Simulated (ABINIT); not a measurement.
# AgCl (Fm-3m): G0W0 with and without spin-orbit coupling, part 2 of 2

Aim: spinor G0W0 for AgCl (Fm-3m) beside the scalar-relativistic result.

ABINIT 10.8.3; PBE and many-body steps on it, plane waves. Known limits of the many-body steps: not at the basis limit; screening head approximate; d shell near the gap, gap tends to lie low; no spin-orbit coupling in some runs; coarse k mesh.

So far. Step 4 (Scalar-relativistic): The gap on the mesh goes from 0.91 eV to 2.05 eV, a correction of +1.13 eV. Step 5 (Empty states on the mesh, 4×4×4 mesh, 198 bands): On this mesh the gap is 0.871 eV.

**7. With spin-orbit coupling**

This step: G0W0 on PBE with spin-orbit coupling, plane waves, norm-conserving pseudopotentials.

Contents of run.abi:

```
acell 3*1.0 Angstrom
rprim 
  0.000000000000 2.772662996800 2.772662996800
  2.772662996800 0.000000000000 2.772662996800
  2.772662996800 2.772662996800 0.000000000000
ntypat 2
znucl 47 17
natom 2
typat 1 2
xred 
  0.000000000000 0.000000000000 0.000000000000
  0.500000000000 0.500000000000 0.500000000000
pp_dirpath "pseudos"
pseudos "Ag.upf, Cl.upf"
ecut 37
nspinor 2
ngkpt 4 4 4
nshiftk 1
shiftk 0 0 0
kptopt 1
chksymbreak 0
istwfk *1
occopt 1
irdwfk 1
optdriver 4
nband 190
gwcalctyp 0
ecutsigx 37
symsigma 0
nkptgw 2
kptgw 
  0.5000000000 0.0000000000 0.0000000000
  0.0000000000 0.0000000000 0.0000000000
bdgw 
  23 30
  23 32
ecuteps 5.5
irdscr 1
ppmodel 1
indata_prefix "in"
outdata_prefix "out"
tmpdata_prefix "tmp"
```

Started as:

```sh
$ OMP_NUM_THREADS=1 mpirun -n 8 abinit run.abi > log
```

The log of the run:

```text
.Version 10.8.3 of ABINIT. v10.8.2 released Aug 2026.

 Symmetries : space group Fm -3 m (#225); Bravais cF (face-center cubic)
[... echo of the input left out ...]
== DATASET  1 ==================================================================
-   mpi_nproc: 8, omp_nthreads: 1 (-1 if OMP is not activated)

--- !DatasetInfo
iteration_state: {dtset: 1, }
dimensions: {natom: 2, nkpt: 8, mband: 190, nsppol: 1, nspinor: 2, nspden: 1, mpw: 3119, }
cutoff_energies: {ecut:  37.0, pawecutdg:  -1.0, }
electrons: {nelect:   2.60000000E+01, charge:   0.00000000E+00, occopt:   1.00000000E+00, tsmear:   1.00000000E-02, }

 SIGMA: Calculation of the GW corrections

 Based on a program developped by R.W. Godby, V. Olevano, G. Onida, and L. Reining.
 Incorporated in ABINIT by V. Olevano, G.-M. Rignanese, and M. Torrent.
.Using double precision arithmetic ; gwpc =  8

[... cell and pseudopotentials left out ...]
--------------------------------------------------------------------------------

 ==== K-mesh for the wavefunctions ====
 Number of points in the irreducible wedge :     8
[... list of points left out ...]
 Together with 48 symmetry operations and time-reversal symmetry
 yields    64 points in the full Brillouin Zone.

 ==== Q-mesh for screening function ====
 Number of points in the irreducible wedge :     8
[... list of points left out ...]
 Together with 48 symmetry operations and time-reversal symmetry
 yields    64 points in the full Brillouin Zone.

 vcoul_init : cutoff-mode = AUXILIARY_FUNCTION
 q-points for optical limit:   1
     1)      0.000010    0.000020    0.000030
 setmesh: FFT mesh size selected  =    45x   45x   45
          total number of points  =        91125

 Number of electrons calculated from density =   26.0000; Expected =   26.0000
[...]
number of omega for Sigma on real axis              0
 max omega for Sigma on real axis  [eV]           0.00
 zcut for avoiding poles [eV]                     0.10

 EPSILON^-1 parameters (SCR file):
 dimension of the eps^-1 matrix on file            169
 dimension of the eps^-1 matrix used               169
 number of plane-waves for wavefunctions          3119
 number of bands                                   190
 number of q-points in IBZ                           8
 number of frequencies                               2
 number of real frequencies                          1
 number of imag frequencies                          1

 matrix elements of self-energy operator (all in [eV])

 Perturbative Calculation

--- !SelfEnergy_ee
iteration_state: {dtset: 1, }
kpoint     : [   0.500,    0.000,    0.000, ]
spin       : 1
KS_gap     :    4.187
QP_gap     :    5.186
Delta_QP_KS:    0.999
data: !SigmaeeData |
     Band     E0 <VxcDFT>   SigX SigC(E0)      Z dSigC/dE  Sig(E)    E-E0       E
       23   4.682 -21.474 -26.393   3.933   0.800  -0.250 -22.263  -0.789   3.893
       24   4.682 -21.474 -26.393   3.933   0.800  -0.250 -22.263  -0.789   3.893
       25   4.724 -21.651 -26.614   3.978   0.800  -0.250 -22.439  -0.788   3.936
[...]
--- !SelfEnergy_ee
iteration_state: {dtset: 1, }
kpoint     : [   0.000,    0.000,    0.000, ]
spin       : 1
KS_gap     :    3.121
QP_gap     :    4.523
Delta_QP_KS:    1.402
data: !SigmaeeData |
     Band     E0 <VxcDFT>   SigX SigC(E0)      Z dSigC/dE  Sig(E)    E-E0       E
[...]
31  15.358 -12.253  -6.896  -4.423   0.823  -0.216 -11.485   0.768  16.125
       32  15.358 -12.253  -6.896  -4.423   0.823  -0.216 -11.485   0.768  16.125

== END DATASET(S) ==============================================================
================================================================================

 -outvars: echo values of variables after computation  --------
           etotal      0.0000000000E+00
            nband         190
             nkpt           8
          spgroup         225
 [... the other variables as echoed above ...]

 Calculation completed.
```

Run time: 94 s. Hardware: 8 MPI ranks of Arm Neoverse V2, shared host; peak memory 2.4 GiB.

Numbers from this step:

| Quantity | Value |
| --- | --- |
| G0W0 gap on the points computed | 2.003 eV |
| starting gap on the mesh | 0.8713 eV |
| k of the valence top | 0.5, 0, 0 |
| k of the conduction bottom | 0, 0, 0 |
| Z at the valence top | 0.8 |
| Z at the conduction bottom | 0.832 |
| least direct G0W0 gap on the computed points | 4.523 eV |

Against G0W0 in ABINIT (4×4×4 mesh, 95 bands, screening to 149.7 eV, Godby-Needs plasmon pole), the gap moves by −0.044 eV.

**8. Side by side**

Times are wall times on 8 MPI ranks of Arm Neoverse V2, shared host, good to a factor of about two. A run's time includes the screening step that it read.

| run | mesh | bands | screening cutoff (eV) | DFT gap (eV) | gap on the mesh (eV) | direct (eV) | ε∞ used | time |
| --- | --- | --- | --- | --- | --- | --- | --- | --- |
| scalar-relativistic | 4×4×4 | 95 | 149.7 | 0.913 | 2.047 | 4.592 | 6.03 | 13 s |
| with spin-orbit coupling | 4×4×4 | 190 | 149.7 | 0.871 | 2.003 | 4.523 | 6.06 | 2.8 min |

**9. Summary of results**

```
scalar-relativistic      : 2.047 eV
with spin-orbit coupling : 2.003 eV
known limits             : not at the basis limit; screening head approximate; d shell near the gap, gap tends to lie low; no spin-orbit coupling in some runs; coarse k mesh
```

What this shows: With spin-orbit coupling: −0.044 eV against scalar-relativistic, −0.042 eV of it in the start. Bands and cutoff are finite, so the gap is not at the basis limit. The miss can reach some tenths of an eV and take either sign; the mesh is an error of its own. In the G0W0 runs levels were corrected at 2 k points alone, so a gap called «on the mesh» is the least over those, and an edge elsewhere would be missed. The 4×4×4 mesh is coarse for this cell, which bears on the long-range parts of exchange and screening. The long-wavelength limit of the screening leaves out the non-local commutator, which shifts ε∞. A d shell, filled or nearly so, lies near the gap. One-shot GW converges very slowly in bands there, not always from below, and on a semilocal start the gap tends to come out low; starts rich in exact exchange can overshoot instead.

[Paths, hosts, dates, memory and timing lines, banners, echoed tables and standing remarks are left out of the program output.]

[Logs are printed without paths, hosts, clocks, repeated set-up lines and the standing remarks that a program may print on its own settings, such as how far it seeks lower states.]

[Runs of the session that timed out or met a known fault of the program may be left out.]

[Hosts, paths, dates, database ids (printed as entryN), source tags and the programs' standing remarks are cut or masked in the printed files.]

[G0W0 gaps are taken among the corrected bands and points alone; a level outside them can change the order at an edge.]

[Where the unnamed code stands beside ABINIT at settings called matched, ABINIT's density can come from a denser mesh and the files from another edition; pairs whose starting gaps differed by over 0.03 eV were left out, so agreement reads better than it is.]
